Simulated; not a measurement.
# La_Sr in SrO (Fm-3m), charge −1, part 2 of 2

Aim: the structure, spin and electronic states of La_Sr in SrO (Fm-3m) with charge −1. The model is a cell of 54 host atoms with 1 Sr taken out and 1 La put in.

Plane-wave PAW DFT, r2SCAN; relaxation and single points of a defect supercell at fixed charge in a uniform background.

So far: Set-up; Relaxation, r2SCAN.

### 3. Levels and charges at this geometry

Level of this step: plane-wave PAW DFT, r2SCAN; single point of a charged defect supercell on the structure relaxed with r2SCAN; PAW set soft_1.

The relaxed structure is kept and the sampling changed to a 2×2×2 shifted mesh. This run also reports how far each state near the gap is spread.

The sampling is now a 2×2×2 shifted mesh.

The input, qm1.point/input.yaml:

```yaml
crystal:
  checkpoint: "../qm1.relax.run"
  host: checkpoint
total_charge: -1
basis:
  ecutwfc: 500
  xc_grid: 2
hamiltonian:
  xc: r2scan
  pseudopotentials: { kind: paw, paw: { folder: soft_1 } }
kpoints:
  mp_grid: { grid: [2, 2, 2], shift: [0.5, 0.5, 0.5] }
scf:
  occupations: { method: fermi_dirac, width: 0.01 }
  max_iter: 80
output:
  forces: true
  eigenvalues: true
  charged_corrections:
    epsilon: 3.86
    static_epsilon: 21.43
    defect_position: [0.5, 0.5, 0.5]
  eigenstates: { localisation: true }
  populations: true
  band_densities: [{ bands: [v1, v1] }, { bands: [c1, c1] }]
  write_density: true
  write_potential: true
  volumetric_format: npy
checkpoint:
  read: "../qm1.relax.run"
  write: "../qm1.point.run"
  compress: false
  write_wavefunctions: false
  write_every: 100000
```

On the command line:

```
> dft run input.yaml --threads 8 --pin off --max-ram 15073MiB --backend cpu --events-out ev --progress --plain --runs-dir out
```

Numbers of over 12 decimals in the logs are rounded to 6 here.

The log of the run:

```text
[...]
crystal.checkpoint: the structure is that of <dir>, a `relax` run, at its step 12: its result, under r2scan at a charge of -1 e; 54 atoms read, 0 with a starting moment; crystal.structure_sha256 for this input is
La: projections on atomic orbitals take those of the free atom [Kr 4d10] 4f0 5s2 5p6 5d1 6s2, of charge +0.00 (hamiltonian.pseudopotentials.projection_atoms); the dataset's partial waves leave at most 1.9e-5 of an orbital's norm unspanned inside its sphere
[...]
Crystal: 54 atoms, lattice volume = 927.516 Å³
Basis set: ecut = 500 eV, 23505 PW (Γ), exchange–correlation on 160×160×160 points (8 copies of the dense FFT grid, shifted against one another)
Bands: 271, of which v1, the nominal top of the filled ones, is band 217 counted from 1 (216 counted from 0)
Symmetry: 1 space group operations
[...]
k-points: 4 of 8 (time reversal used)
[...]
Stability of the state it starts from, as read at its close in the unpolarized treatment: not read negative (Ritz values of 1 − χ₀K, real part plus size of imaginary part, from 1.1 to 2.4, by its mixing steps under no symmetry)
[...]
SCF iter   8: F=-114128.700781 eV  HF=-114128.700781 eV  |F-HF|=5.77e-8  |Δ(HF+E_count)|=   9.99e-8  Δρ=3.41e-6  dr2=8.57e-8  dr2_τ=2.92e-9  ethr=2.30e-11  ⟨swp⟩=18.0  Hψ=10346  notcnv=0
SCF 1 converged in 8 iterations: F = -114128.700781 eV  dr2 = 8.57e-8
[...]
SCF converged after 8 iterations
Free energy (F): -114128.700781 eV
[...]
Internal energy: -114128.698513 eV  (E = F + TS)
E sigma→0 (E₀):  -114128.699647 eV
Entropy (-TS):   -0.002268 eV (-0.042 meV/atom)
Fermi energy:    11.739296 eV
[...]
--- Forces (eV/Å), atoms counted from 1 ---
  atom   1  Sr     0.02636810    -0.04104257     0.02752502
  atom   2  O     -0.00431305     0.00740253    -0.00409336
  [... 12 atoms left out ...]
  atom  15  Sr     0.11126166    -0.05629280    -0.16836488
  [... 7 atoms left out ...]
  atom  23  Sr     0.16774868     0.06695309    -0.11945705
  [... 3 atoms left out ...]
  atom  27  La     0.01322016    -0.01700290     0.01636789
  [... 2 atoms left out ...]
  atom  30  O     -0.10193761     0.07914752     0.06465762
  [... 3 atoms left out ...]
  atom  34  O      0.07947707     0.02373853     0.07874714
  [... 1 atom left out ...]
  atom  36  O     -0.06619981    -0.06747736     0.09123972
  [... 2 atoms left out ...]
  atom  39  Sr    -0.11764506     0.06770238     0.16792190
  [... 6 atoms left out ...]
  atom  46  O      0.06760151     0.07903583    -0.10213201
  [... 1 atom left out ...]
  atom  48  O     -0.08276333    -0.03203108    -0.08340262
  [... 3 atoms left out ...]
  atom  52  O      0.09215090    -0.06851402    -0.06321831
  [... 2 atoms left out ...]
  max |Σ_I F_I| component: 4.68e-4 eV/Å
--- Charged-cell corrections in eV (Makov–Payne, q = -1.000 e, ε = 3.860 of the electrons, 21.430 with the ions) ---
[...]
E_corr1          = +0.552417  (monopole, q²α_M/2εL)
  F Makov-Payne    = n/a  (the rows are of the electrons' constant alone; dft place-levels tells what screens the charge)
[...]
--- Band table (eV) ---
[...]
[... further k-points left out ...]
--- Löwdin populations: 54 sites ---
  site symbol       q [e]
     0     Sr      8.3315
     1      O      7.3722
  [... 12 atoms left out ...]
    14     Sr      8.3166
  [... 7 atoms left out ...]
    22     Sr      8.3165
  [... 3 atoms left out ...]
    26     La     10.5744
  [... 2 atoms left out ...]
    29      O      7.1845
  [... 3 atoms left out ...]
    33      O      7.1864
  [... 1 atom left out ...]
    35      O      7.1853
  [... 2 atoms left out ...]
    38     Sr      8.3165
  [... 6 atoms left out ...]
    45      O      7.1849
  [... 1 atom left out ...]
    47      O      7.1866
  [... 3 atoms left out ...]
    51      O      7.1850
  [... 2 atoms left out ...]
  spilling = 0.020778 (of n_electrons = 434.000000)
--- Band densities, each state counted as filled ---
  window                                       electrons  max residual (eV)  cut levels
  bands: [v1, v1]                               2.000000             2.9e-9           0
  bands: [c1, c1]                               2.000000             2.0e-4           0
```

Run time: 79 s. Hardware: 8 threads of Arm Neoverse V1, shared host; peak memory 5.8 GiB; 10 min of CPU time.

Under r2SCAN at a 2×2×2 shifted mesh the largest force component on this structure is 0.17 eV/Å, so it isn't at rest in these settings.

States next to the filling edge at the first k-point, on the run's own zero (eigenstates.tsv). The participation number counts the atoms that a state is spread over, of 54; bands count from 0.

```csv
spin,band,energy (eV),occupation,participation,largest share on,share
both,211,7.444,2.00,18.4,O28,0.11
both,212,7.448,2.00,18.6,O10,0.09
both,213,7.471,2.00,16.8,O26,0.09
both,214,7.532,2.00,20.1,O10,0.08
both,215,7.534,2.00,19.4,O54,0.08
both,216,11.710,1.89,39.4,La27,0.09
both,217,11.774,0.06,40.6,La27,0.08
both,218,11.777,0.05,41.6,La27,0.08
both,219,12.217,0.00,33.1,La27,0.12
both,220,12.283,0.00,45.2,La27,0.04
both,221,12.309,0.00,46.5,La27,0.04
```

Under r2SCAN at the first k-point of a 2×2×2 shifted mesh, the highest filled state is spread over 39 of 54 atoms, and the lowest empty one, 0.06 eV above it, is spread over 41 of 54 atoms.

Löwdin populations of the atoms near the centre, and their excess over far atoms of the same element, which can also hold differences between inequivalent host sites (the log counts sites from 0):

```csv
atom,distance from the centre (Å),electrons,excess
La27,0.00,10.574,-
O34,2.51,7.186,-0.188
O30,2.51,7.184,-0.190
O36,2.51,7.185,-0.189
O48,2.51,7.187,-0.188
O52,2.51,7.185,-0.190
O46,2.51,7.185,-0.190
Sr23,3.65,8.316,-0.015
```

Smooth density of the highest filled band in the ac plane at fractional y = 0.500, through the centre, with atoms of Sr and La within 0.45 Å of it.

Ten steps, logarithmic in the rise over the least value, from '_' (0.01 × 1e-2 Å⁻³) to '@' (1.28 × 1e-2 Å⁻³), each cell a mean:
```
**********************++++**********++++++++******************
****####**********************##****++++++++******************
****####****####******######****##**++++++++******++####******
++******--..**##********####**__==******++++******..--**##****
******####++**####**++++********==**####********##**--++******
******############**********######**########****####**********
**************####**********######********######**************
++**********++******##############****++++****##****++++++++++
++****##****++++**####%%%%@@@@%%%%##****++++**####**++++++++++
++++**####****++**##%%%%@@@@@@@@@@%%%%##**++**######**++++++++
********##********##%%@@@@@@%%%%@@@@@@%%##****##**************
****####--..**########%%@@@@%%####@@@@@@%%########--::**##****
******##**==++########%%@@@@@@%%##%%@@@@%%########**==++####**
++++++****######******##%%@@@@@@@@@@@@@@%%##********####******
++++++++++**####**++++**####%%@@@@@@@@%%%%##****++****####**++
++++++++++****####**++++****##%%%%%%%%%%####****++++**********
++++++++++******##******++**################******************
******************####******######**********########**********
************####******######**####****++++****##########******
++******--..**##********####++..++******++****##**----**##****
******####====****++++++++****++--######******####**--++******
********##********++++++++++**####**####********####**####****
******************++++++++++****##**********************##****
**********++********++++++++********++++++********************
```
Columns run along a (10.9 Å), rows up along c (10.9 Å). Atoms in or near the plane, at fractional coordinates: Sr at (0.17, 0.17), Sr at (0.17, 0.50), Sr at (0.16, 0.84), Sr at (0.50, 0.16), La at (0.50, 0.50), Sr at (0.50, 0.83), Sr at (0.84, 0.16), Sr at (0.84, 0.50), Sr at (0.83, 0.83).

Smooth density of the lowest empty band in the ac plane at fractional y = 0.500, through the centre, with atoms of Sr and La within 0.45 Å of it.

Ten steps, logarithmic in the rise over the least value, from '0' (0.01 × 1e-2 Å⁻³) to '9' (2.52 × 1e-2 Å⁻³), each cell a mean:
```
4555444444444555444444444344444
4566544444555566544334454444444
4556545544556655643333455355544
3444204554445640244433444125544
3445535654444454356554555423443
4445556665544456666665555545544
4444445666665556665555555444444
4455444556777766665555555433344
4555544456788887776555565533334
4556654456789999987655566543334
4556555556789998998766666544444
4566305666678988899876666215654
4455424666678998889876555435655
4444456665667899999986544456654
4433345665556788899987544456654
4433345565555667778877654445554
4443345555555566666666655444444
4445445555566666555555666554444
3445455555556656654444566555444
3344214544445541354444455224443
4445523443333444356544455414544
4445544554333456666555445556654
4444444444433445555555444445555
4444433444444444444444444344444
```
Columns run along a (10.9 Å), rows up along c (10.9 Å). Atoms in or near the plane, at fractional coordinates: Sr at (0.17, 0.17), Sr at (0.17, 0.50), Sr at (0.16, 0.84), Sr at (0.50, 0.16), La at (0.50, 0.50), Sr at (0.50, 0.83), Sr at (0.84, 0.16), Sr at (0.84, 0.50), Sr at (0.83, 0.83).

Electrostatic potential energy in the ac plane at fractional y = 0.500, through the centre, with atoms of Sr and La within 0.45 Å of it. With pseudopotentials it is smooth inside the atoms' cores, unlike the true potential.

Ten even steps from '_' (-144 eV) to '@' (12 eV), each cell a mean:
```
@@@@@@@@@@@@@@@@@@@@@@@@@@@@@@@@@@@@@@@@@@@@@@@@@@@@@@@@@@@@@@
@@@@@@%%%%@@@@@@@@@@@@@@@@%%%%%%@@@@@@@@@@@@@@@@%%%%@@@@@@@@@@
@@@@%%++--==##@@@@@@@@@@@@##----**%%@@@@@@@@@@%%++--++%%@@@@@@
@@@@%%++____::##@@@@@@@@@@##::____++@@@@@@@@@@%%--____==%%@@@@
@@@@@@%%==....++@@@@@@@@@@@@**::__--%%@@@@@@@@@@##--__::##@@@@
@@@@@@@@%%##**##@@@@@@@@@@@@@@##****%%@@@@@@@@@@@@%%****%%@@@@
@@@@@@@@@@@@@@@@@@@@@@@@@@@@@@@@@@@@@@@@@@@@@@@@@@@@@@@@@@@@@@
@@@@@@@@@@@@@@@@@@@@@@@@@@@@@@@@@@@@@@@@@@@@@@@@@@@@@@@@@@@@@@
@@@@@@@@@@@@@@@@@@@@@@@@@@@@@@@@@@@@@@@@@@@@@@@@@@@@@@@@@@@@@@
@@@@@@%%%%@@@@@@@@@@@@@@@@%%%%%%@@@@@@@@@@@@@@@@%%%%@@@@@@@@@@
@@@@%%++--++##@@@@@@@@@@%%########%%@@@@@@@@@@%%++--++%%@@@@@@
@@@@%%++____::##@@@@@@@@%%####%%%%##%%@@@@@@@@%%==____==%%@@@@
@@@@@@%%==__..++%%@@@@@@@@%%##%%%%####@@@@@@@@@@##--__::**@@@@
@@@@@@@@%%##**##@@@@@@@@@@@@%%######%%@@@@@@@@@@@@%%****%%@@@@
@@@@@@@@@@@@@@@@@@@@@@@@@@@@@@@@@@%%@@@@@@@@@@@@@@@@@@@@@@@@@@
@@@@@@@@@@@@@@@@@@@@@@@@@@@@@@@@@@@@@@@@@@@@@@@@@@@@@@@@@@@@@@
@@@@@@@@@@@@@@@@@@@@@@@@@@@@@@@@@@@@@@@@@@@@@@@@@@@@@@@@@@@@@@
@@@@@@%%%%@@@@@@@@@@@@@@@@%%%%%%@@@@@@@@@@@@@@@@%%%%@@@@@@@@@@
@@@@%%**--==##@@@@@@@@@@@@##====**@@@@@@@@@@@@%%++--++%%@@@@@@
@@@@%%++____::##@@@@@@@@@@##..__..**@@@@@@@@@@%%==____==%%@@@@
@@@@@@%%==__..++%%@@@@@@@@%%++..__--%%@@@@@@@@@@##::__..**@@@@
@@@@@@@@%%##**##@@@@@@@@@@@@@@##****%%@@@@@@@@@@@@%%****##@@@@
@@@@@@@@@@@@@@@@@@@@@@@@@@@@@@@@@@@@@@@@@@@@@@@@@@@@@@@@@@@@@@
@@@@@@@@@@@@@@@@@@@@@@@@@@@@@@@@@@@@@@@@@@@@@@@@@@@@@@@@@@@@@@
```
Columns run along a (10.9 Å; values clipped at the 3rd and 97th percentile), rows up along c (10.9 Å). Atoms in or near the plane, at fractional coordinates: Sr at (0.17, 0.17), Sr at (0.17, 0.50), Sr at (0.16, 0.84), Sr at (0.50, 0.16), La at (0.50, 0.50), Sr at (0.50, 0.83), Sr at (0.84, 0.16), Sr at (0.84, 0.50), Sr at (0.83, 0.83).

From the caveats of place-levels on the r2SCAN run of this state at a 2×2×2 shifted mesh, each cut to its opening words:

- charge −1: it parts from the run at its places by a charge that spreads by about 3.5 Å along one vector (1.5 Å or more is wide), by its potential at epsilon 3.86, taken [...]
- charge −1: a band-filling correction moves a carrier to the host's band edge, which changes its energy by -0.188 eV
- charge −1: its alignment with the host at atomic sites is doubtful: the cell is too small to show whether the defect's potential has decayed: take a larger one
- charge −1: the host's ions (past the first shell or, of a walk that freed a part, those that it held) aren't shown at rest: they stand up to 0.030 Å off their sites, 0.30 [...]

### 4. What came out

- charge: −1
- total moment: none, the run has no spin polarisation
- energy gained in the first finished relaxation of this state as set up: 0.57 eV, from the randomly displaced start
- largest displacement from the ideal sites: 0.08 Å
- neighbours of La27: O 2.51, O 2.51, O 2.51, O 2.51, O 2.51, O 2.51 Å
- move of La27 off its site: 0.00 Å
- highest filled state at the first k-point: spread over 39 of 54 atoms
- lowest empty state at the first k-point: 0.06 eV above it, spread over 41 of 54 atoms

At charge −1 the cell relaxes by 0.57 eV from its start (a figure that depends in part on that start) in its first finished relaxation; after the last one (r2SCAN) atoms stand up to 0.08 Å from the ideal sites; at the first k-point the highest filled state is spread over 39 of 54 atoms and the lowest empty one lies 0.06 eV above it. place-levels (r2SCAN) holds charge −1 at 0 μB (lowest) and 2 μB (0.31 eV over the lowest), and puts (0/−1) at 3.89 eV (with band filling) above the valence top, with a gap of 3.80 eV. The energy fell by 0.568 eV from the randomly displaced start; against the sites as typed, O34 ends farthest off, by 0.08 Å, once the mean shift is taken out. Against a neutral run at the same places, place-levels reads the difference in charge as wide (3.49 Å where it is widest against the cell, wide from 1.55 Å); the carrier so read can be that of either run. Under r2SCAN at a 2×2×2 shifted mesh, the place-levels run that reads this state adds a band-filling term of -0.19 eV, which it does where it finds carriers beyond a band edge of the host. Limits: r2SCAN makes the gap too small and tends to spread out bound carriers; spin–orbit coupling, which can matter with heavy atoms, is left out; force components of up to 0.17 eV/Å remain in a run at the final settings.

[Logs are printed without paths, hosts, clocks, repeated set-up lines and the standing remarks that a program may print on its own settings, such as how far it seeks lower states.]

[Hosts, paths, dates, database ids (printed as entryN), source tags and the programs' standing remarks are cut or masked in the printed files.]

[A defect's name tells the site on which it was built; relaxed atoms can leave that site.]

[For some hosts the program warned that the k-mesh of the response run may be too coarse for force constants and the static dielectric constant; such warnings are not shown here.]
